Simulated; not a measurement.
# Formation energy and levels of the complex V_Cd-V_Se in CdSe (P6_3mc)

Charge states of V_Cd-V_Se in CdSe (P6_3mc), set against the band edges. Model: a cell of 72 host atoms with 1 Cd and 1 Se taken out.

Program: an electronic-structure code. Level of theory: place-levels on r2SCAN runs: charge-transition levels and formation energies with image-charge correction and potential alignment at the atomic sites; PAW set soft_1. Results are calculated unless marked as measured.

## Step 1: The starting structure

The cell holds 70 atoms: 35 Cd and 35 Se. Its edges and angles: a = 13.023 Å, b = 13.023 Å, c = 14.159 Å, α = 90.0°, β = 90.0°, γ = 120.0°. It derives from CdSe (space group P6_3mc). Nearest the centre at fractional (0.500, 0.667, 0.469): Cd41 at 3.34 Å, Se38 at 3.34 Å, Cd67 at 3.34 Å, Se12 at 3.34 Å, Cd43 at 3.34 Å, Se36 at 3.34 Å, Cd44 at 4.17 Å, Se35 at 4.17 Å.

Screening for the image-charge correction: ε∞ = (8.02, 8.02, 8.09), ε0 = (11.43, 11.43, 12.09), computed on the host (DFPT, PBEsol, on the r2SCAN cell), and a cell off the functional's own equilibrium shifts the ionic part.

The cell's shortest repeat is 13.0 Å.

## Step 2: Charge states

A transition level is the Fermi level at which two charge states cost the same, so each charge needs its own total energy, at its own relaxed structure.

Random displacements of about 0.05 Å break the site symmetry at the start, so that the relaxation can reach a distorted minimum if there is one. Forces are taken at one point at (¼, ¼, ¼). The cell holds 2 electrons more than the neutral one, with a uniform background that keeps it neutral on the whole.

The sampling was tested on the host first: at the k-points planned (1x1x1 shifted 0.25 0.25 0.25) its energy lies -0.014 eV an atom from the dense-mesh value, under the bound of 0.02 eV set for this test; that bounds the host's error, not the defect's.

One state's input; the others differ in charge, spin, start and seed, and in occupations where the table says so.

File qm2.relax/input.yaml:

```yaml
crystal:
  lattice:
    - [13.02269516, 0.0, 0.0]
    - [-6.51134758, 11.27798483, 0.0]
    - [0.0, 0.0, 14.15932694]
  atoms:
    - { symbol: Cd, position: [0.11111111, 0.22222222, 2.861e-05] }
    - { symbol: Cd, position: [0.22222222, 0.11111111, 0.25002861] }
[... 7 atom lines left out ...]
    - { symbol: Cd, position: [0.22222222, 0.44444444, 0.25002861] }
[... 1 atom line left out ...]
    - { symbol: Se, position: [0.22222222, 0.44444444, 0.43797139] }
    - { symbol: Cd, position: [0.11111111, 0.55555556, 0.50002861] }
    - { symbol: Cd, position: [0.22222222, 0.44444444, 0.75002861] }
[... 5 atom lines left out ...]
    - { symbol: Se, position: [0.22222222, 0.77777778, 0.43797139] }
[... 13 atom lines left out ...]
    - { symbol: Cd, position: [0.55555556, 0.44444444, 0.25002861] }
    - { symbol: Se, position: [0.44444444, 0.55555556, 0.18797139] }
    - { symbol: Se, position: [0.55555556, 0.44444444, 0.43797139] }
    - { symbol: Cd, position: [0.55555556, 0.44444444, 0.75002861] }
    - { symbol: Se, position: [0.44444444, 0.55555556, 0.68797139] }
[... 2 atom lines left out ...]
    - { symbol: Cd, position: [0.55555556, 0.77777778, 0.25002861] }
    - { symbol: Se, position: [0.44444444, 0.88888889, 0.18797139] }
    - { symbol: Cd, position: [0.44444444, 0.88888889, 0.50002861] }
    - { symbol: Cd, position: [0.55555556, 0.77777778, 0.75002861] }
    - { symbol: Se, position: [0.44444444, 0.88888889, 0.68797139] }
[... 13 atom lines left out ...]
    - { symbol: Cd, position: [0.77777778, 0.55555556, 0.50002861] }
[... 5 atom lines left out ...]
    - { symbol: Se, position: [0.77777778, 0.88888889, 0.18797139] }
    - { symbol: Se, position: [0.88888889, 0.77777778, 0.43797139] }
    - { symbol: Cd, position: [0.77777778, 0.88888889, 0.50002861] }
[... 1 atom line left out ...]
    - { symbol: Se, position: [0.77777778, 0.88888889, 0.68797139] }
    - { symbol: Se, position: [0.88888889, 0.77777778, 0.93797139] }
  host:
    repeats: [3, 3, 2]
    atoms:
      - { symbol: Cd, position: [0.33333333, 0.66666667, 5.722e-05] }
      - { symbol: Cd, position: [0.66666667, 0.33333333, 0.50005722] }
      - { symbol: Se, position: [0.33333333, 0.66666667, 0.37594278] }
      - { symbol: Se, position: [0.66666667, 0.33333333, 0.87594278] }
total_charge: -2
basis:
  ecutwfc: 500
  xc_grid: 2
hamiltonian:
  xc: r2scan
  pseudopotentials: { kind: paw, paw: { folder: soft_1 } }
kpoints:
  mp_grid: { grid: [1, 1, 1], shift: [0.25, 0.25, 0.25] }
scf:
  occupations: { method: fixed }
  max_iter: 80
output:
  forces: true
  charged_corrections:
    epsilon: [8.02, 8.02, 8.09]
    static_epsilon: [11.43, 11.43, 12.09]
    defect_position: [0.5, 0.666667, 0.469]
relax:
  f_tol: 0.02
  max_steps: 80
  random_displacement: { amplitude: 0.05, seed: 7175 }
checkpoint:
  write: "../qm2.relax.run"
  compress: false
  write_wavefunctions: true
  write_every: 100000
```

Command:

```bash
dft run input.yaml --threads 32 --pin off --max-ram 56524MiB --backend cuda --events-out ev --progress --plain --runs-dir out --max-vram 78GiB
```

The relaxed structure is kept and the sampling changed to a 2×2×2 shifted mesh.

The run of this state that the levels use, under r2SCAN:

File qm2.point/input.yaml:

```yaml
crystal:
  checkpoint: "../qm2.relax.run"
  host: checkpoint
total_charge: -2
basis:
  ecutwfc: 500
  xc_grid: 2
hamiltonian:
  xc: r2scan
  pseudopotentials: { kind: paw, paw: { folder: soft_1 } }
kpoints:
  mp_grid: { grid: [2, 2, 2], shift: [0.5, 0.5, 0.5] }
scf:
  occupations: { method: fermi_dirac, width: 0.01 }
  max_iter: 80
output:
  forces: true
  eigenvalues: true
  charged_corrections:
    epsilon: [8.02, 8.02, 8.09]
    static_epsilon: [11.43, 11.43, 12.09]
    defect_position: [0.5, 0.666667, 0.469]
  eigenstates: { localisation: true }
  populations: true
  band_densities: [{ bands: [v1, v1] }, { bands: [c1, c1] }]
  write_density: true
  write_potential: true
  volumetric_format: npy
checkpoint:
  read: "../qm2.relax.run"
  write: "../qm2.point.run"
  compress: false
  write_wavefunctions: false
  write_every: 100000
```

Relaxations under r2SCAN at one point at (¼, ¼, ¼); times on 1 × NVIDIA GB200 with 32 threads of Arm Neoverse V2, shared host:

```tsv
charge	moment (μB)	occupations	outcome	steps	largest displacement against the far atoms (Å)	time
−2	0	fixed	converged	8	0.76	18 s
−2	2	fixed	converged	9	0.49	33 s
−1	1	fixed	converged	12	0.67	42 s
0	0	fixed	converged	6	0.75	15 s
0	2	fixed	converged	13	0.64	53 s
+1	1	fixed	converged	7	0.74	36 s
+2	0	fixed	converged	7	0.72	20 s
+2	2	fixed	converged	6	0.72	31 s
```

Single points under r2SCAN at a 2×2×2 shifted mesh; times on 1 × NVIDIA GB200 with 32 threads of Arm Neoverse V2, shared host:

```tsv
charge	moment (μB)	occupations	outcome	time
−2	0	fermi-dirac	converged	12 s
−2	2	fermi-dirac	converged	28 s
−1	1	fermi-dirac	converged	25 s
0	0	fermi-dirac	converged	11 s
0	2	fermi-dirac	converged	28 s
+1	1	fermi-dirac	converged	27 s
+2	0	fermi-dirac	converged	13 s
+2	2	fermi-dirac	converged	26 s
```

Distances (Å) from the ideal centre to the nearest atoms after relaxation with r2SCAN:

```tsv
charge	moment (μB)	1.	2.	3.	4.	5.	6.
−2	0	Cd 2.78	Cd 2.82	Cd 2.86	Se 3.17	Se 3.18	Se 3.20
−2	2	Cd 2.99	Se 3.07	Cd 3.07	Se 3.16	Se 3.21	Cd 3.22
−1	1	Se 3.13	Se 3.15	Se 3.15	Cd 3.16	Cd 3.21	Cd 3.95
0	0	Se 3.08	Se 3.08	Se 3.12	Cd 3.98	Cd 4.00	Cd 4.00
0	2	Cd 3.10	Se 3.13	Cd 3.15	Se 3.16	Se 3.26	Cd 3.94
+1	1	Se 3.10	Se 3.13	Se 3.17	Cd 3.99	Cd 4.00	Cd 4.00
+2	0	Se 3.09	Se 3.13	Se 3.13	Cd 3.98	Cd 3.98	Cd 4.00
+2	2	Se 3.12	Se 3.13	Se 3.23	Cd 4.00	Cd 4.00	Cd 4.00
```

## Step 3: Placing the levels, r2SCAN

A charged cell interacts with its images and the background, and its potential has another zero than the host's. place-levels removes the first by a point-charge model, screened by the static dielectric constant since the ions have relaxed around the charge, and the second by comparing potentials at atoms far from the defect.

The host is a run of the defect-free crystal in the same cutoffs, grids and k-points, so that basis and sampling errors cancel in part in the differences. The host is run in a cell of 4 atoms on a matching mesh. Its band edges are searched through the zone by a band path, so the gap is smaller than, or equal to, that on the mesh. Chemical potentials are energies per atom of Cd (hcp) and Se (trigonal (grey) selenium), run with the same functional and cutoff.

File levels.point.yaml:

```yaml
host:
  run: host.point.run
states: [qm2.point.run, qm2_M2.point.run, qm1_M1.point.run, q0.point.run, q0_M2.point.run, qp1_M1.point.run, qp2.point.run, qp2_M2.point.run]
geometry_from:
  qm2.point.run: qm2.relax.run
  qm2_M2.point.run: qm2_M2.relax.run
  qm1_M1.point.run: qm1_M1.relax.run
  q0.point.run: q0.relax.run
  q0_M2.point.run: q0_M2.relax.run
  qp1_M1.point.run: qp1_M1.relax.run
  qp2.point.run: qp2.relax.run
  qp2_M2.point.run: qp2_M2.relax.run
  host.point.run: host.relax.run
chemical_potentials:
  Cd:
    energy: -8268.253598
    dataset: "<sha256 of the dataset>"
  Se:
    energy: -5478.140172
    dataset: "<sha256 of the dataset>"
epsilon: [8.02, 8.02, 8.09]
static_epsilon: [11.43, 11.43, 12.09]
vertical:
  - { from: qm2.point.run, to: qm2.point_neutral.run }
  - { from: qm2_M2.point.run, to: qm2_M2.point_neutral.run }
  - { from: qm1_M1.point.run, to: qm1_M1.point_neutral.run }
  - { from: qp1_M1.point.run, to: qp1_M1.point_neutral.run }
  - { from: qp2.point.run, to: qp2.point_neutral.run }
  - { from: qp2_M2.point.run, to: qp2_M2.point_neutral.run }
```

Command:

```bash
dft place-levels levels.point.yaml -- --threads 32 --pin off --max-ram 56524MiB --backend cuda --max-vram 78GiB
```

Numbers of over 12 decimals in the logs are rounded to 6 here.

The program printed:

```text
[... repeated set-up lines and file paths are left out, and long positions are rounded to six places ...]
(+2/+1) 0.000 eV above the valence edge (-0.313 eV without the band-filling correction), 1.097 eV under the conduction edge; not on the lower envelope
(+1/0) 0.011 eV beneath the valence edge (-0.050 eV without the band-filling correction), in the valence band; not on the lower envelope
(0/-1) 2.005 eV above the valence edge, in the conduction band; not on the lower envelope
(-1/-2) 0.900 eV above the valence edge, 0.198 eV under the conduction edge; not on the lower envelope
(+2/0) 0.005 eV beneath the valence edge (-0.182 eV without the band-filling correction), in the valence band: charges between them are lowest nowhere
(0/-2) 1.453 eV above the valence edge, in the conduction band: charges between them are lowest nowhere
formation energy of charge +2: +3.935 eV with the Fermi level at the valence edge
formation energy of charge +1: +3.935 eV with the Fermi level at the valence edge
formation energy of charge 0: +3.924 eV with the Fermi level at the valence edge
formation energy of charge -1: +5.929 eV with the Fermi level at the valence edge
formation energy of charge -2: +6.829 eV with the Fermi level at the valence edge
vertical -2 to 0: no energy, since no alignment is typed
  the change from vertical[0].from (qm2.point.run) to vertical[0].to (qm2.point_neutral.run): by its potential at epsilon [8.02, 8.02, 8.09] it stands at 0.488 0.510 0.467, with an rms radius of about 5.7 Å (3.3 3.1 3.4 Å across the planes of the cell's [...]
vertical -2 to 0: no energy, since no alignment is typed
  the change from vertical[1].from (qm2_M2.point.run) to vertical[1].to (qm2_M2.point_neutral.run): by its potential at epsilon [8.02, 8.02, 8.09] it stands at 0.576 0.842 0.427, with an rms radius of about 3.3 Å (2.0 1.6 2.0 Å across the planes of the cell's [...]
vertical -1 to 0: no energy, since no alignment is typed
  the change from vertical[2].from (qm1_M1.point.run) to vertical[2].to (qm1_M1.point_neutral.run): by its potential at epsilon [8.02, 8.02, 8.09] it stands at 0.604 0.879 0.492, with an rms radius of about 1.2 Å (1.2 0.0 0.0 Å across the planes of the cell's [...]
vertical +1 to 0: no energy, since no alignment is typed
  the change from vertical[3].from (qp1_M1.point.run) to vertical[3].to (qp1_M1.point_neutral.run): by its potential at epsilon [8.02, 8.02, 8.09] it stands at 0.467 0.462 0.463, with an rms radius of about 3.6 Å (2.8 0.7 2.1 Å across the planes of the cell's [...]
vertical +2 to 0: no energy, since no alignment is typed
  the change from vertical[4].from (qp2.point.run) to vertical[4].to (qp2.point_neutral.run): by its potential at epsilon [8.02, 8.02, 8.09] it stands at 0.392 0.455 0.529, with an rms radius of about 5.5 Å (3.5 1.9 3.8 Å across the planes of the cell's [...]
vertical +2 to 0: no energy, since no alignment is typed
  the change from vertical[5].from (qp2_M2.point.run) to vertical[5].to (qp2_M2.point_neutral.run): by its potential at epsilon [8.02, 8.02, 8.09] it stands at 0.399 0.474 0.531, with an rms radius of about 4.4 Å (2.6 1.3 3.3 Å across the planes of the cell's [...]
  edges by r2scan, gap 1.097 eV; the host is sampled to repeats of 26.05 Å
  the defect's cells are sampled to repeats of 26.05 Å, like sampling
[...]
of vertical[1].to (qm2_M2.point_neutral.run): its displacements don't fall off away from the defect: farther atoms stand 0.059 Å off the host's places. [...]
  of vertical[2].from (qm1_M1.point.run): stability_check_not_made
  vertical[3].from (qp1_M1.point.run): levels filled in part (TS 0.002 eV): its energy is of no whole electron's
  of vertical[3].from (qp1_M1.point.run): its displacements don't fall off away from the defect: farther atoms stand 0.029 Å off the host's places. [...]
  of vertical[3].to (qp1_M1.point_neutral.run): its displacements don't fall off away from the defect: farther atoms stand 0.029 Å off the host's places. [...]
  vertical[4].from (qp2.point.run): levels filled in part (TS 0.014 eV): its energy is of no whole electron's
  of vertical[4].from (qp2.point.run): its displacements don't fall off away from the defect: farther atoms stand 0.032 Å off the host's places. [...]
```

It took 1.2 s on 32 threads of Arm Neoverse V2, shared host.

Under r2SCAN the gap is 1.10 eV, (+2/+1) 0.00 (with band filling), (+1/0) -0.01 (outside the gap) (with band filling), (0/−1) 2.01 (outside the gap), (−1/−2) 0.90 eV.

Levels between the charges placed, in eV above the valence top:

```tsv
	gap (eV)	(+2/+1)	(+1/0)	(0/−1)	(−1/−2)
r2SCAN	1.10	0.00	-0.01	2.01	0.90
```

Corrections by state:

```tsv
charge	moment (μB)	image terms and alignment (eV)	band filling (eV)	ε used	over the lowest of its charge, as the program ranks them, band filling apart (eV)
+2	0.0	-0.365	-0.353	principal values (11.43, 11.43, 12.09)	0.000
+1	1.0	-0.203	-0.039	principal values (11.43, 11.43, 12.09)	0.000
0	0.0	0.121	-	-	0.000
−1	1.0	0.534	-	principal values (11.43, 11.43, 12.09)	0.000
−2	0.0	1.165	-	principal values (11.43, 11.43, 12.09)	0.000
+2	2.0	-0.333	-	principal values (11.43, 11.43, 12.09)	0.019
0	2.0	0.000	-	-	1.833
−2	2.0	1.160	-	principal values (11.43, 11.43, 12.09)	1.549
```

The charged structures listed were also run neutral, and place-levels reads from each pair, by the potential or the spins, how wide the charge is by which they differ; that can be the carrier of either run.

```tsv
charge	rms radius (Å)	spread where it is widest against the cell (Å)	wide from (Å)	reading
+2	5.5	3.54	1.95	wide
+1	3.6	2.78	1.95	wide
−1	1.2	1.20	1.95	narrow
−2	5.7	3.31	1.95	wide
```

The neutral runs of these pairs need not share the spin of the lowest neutral state, and very wide values only mean spread over the cell.

From the program's caveats on the states, each cut to its opening words:

- charge +2: it parts from the run at its places by a charge that spreads by about 3.5 Å along one vector (2 Å or more is wide), by its potential at epsilon [8.02, 8.02, [...]
- charge +2: a band-filling correction moves a carrier to the host's band edge, which changes its energy by -0.353 eV
- charge +2: its displacements don't fall off away from the defect: farther atoms stand 0.032 Å off the host's places
- charge +1 (1 μB): it parts from the run at its places by a charge that spreads by about 2.8 Å along one vector (2 Å or more is wide), by its potential at epsilon [8.02, 8.02, [...]
- charge +1 (1 μB): a band-filling correction moves a carrier to the host's band edge, which changes its energy by -0.039 eV
- charge +1 (1 μB): its displacements don't fall off away from the defect: farther atoms stand 0.029 Å off the host's places
- charge +1 (1 μB), −1 (1 μB), +2 (2 μB), 0 (2 μB), −2 (2 μB): flagged: stability check not made
- charge 0: the far atoms show a dipole or second moment of the defect's charge, for which the correction takes or leaves out 0.121 eV: further moments aren't read, and [...]
- charge −1 (1 μB): the far atoms show a dipole or second moment of the defect's charge, for which the correction takes or leaves out 0.058 eV: further moments aren't read, and [...]
- charge −2: it parts from the run at its places by a charge that spreads by about 3.3 Å along one vector (2 Å or more is wide), by its potential at epsilon [8.02, 8.02, [...]
- charge −2: its displacements don't fall off away from the defect: farther atoms stand 0.042 Å off the host's places
- charge +2 (2 μB): it parts from the run at its places by a charge that spreads by about 2.6 Å along one vector (2 Å or more is wide), by its potential at epsilon [8.02, 8.02, [...]
- charge +2 (2 μB): its moments are held at its close (magnetization.spin_locking), by a field of 0.002 eV a Bohr magneton, and its energy and levels are of the state that this [...]
- charge 0 (2 μB): its displacements don't fall off away from the defect: farther atoms stand 0.05 Å off the host's places

Formation energies (eV), elemental references (Δμ(Cd) = 0.00 eV, Δμ(Se) = 0.00 eV):

```tsv
charge	Fermi level at the valence top	at the conduction bottom
+2	3.93	6.13
+1	3.93	5.03
0	3.92	3.92
−1	5.93	4.83
−2	6.83	4.63
```

(Continued in part 2 of 2.)

[Logs are printed without paths, hosts, clocks, repeated set-up lines and the standing remarks that a program may print on its own settings, such as how far it seeks lower states.]

[Hosts, paths, dates, database ids (printed as entryN), source tags and the programs' standing remarks are cut or masked in the printed files.]

[Where a table of states has a column of steps, it counts the stored structures, which are thinned; the runs took as many ionic steps or more.]

[A defect's name tells the site on which it was built; relaxed atoms can leave that site.]

[For some hosts the program warned that the k-mesh of the response run may be too coarse for force constants and the static dielectric constant; such warnings are not shown here.]
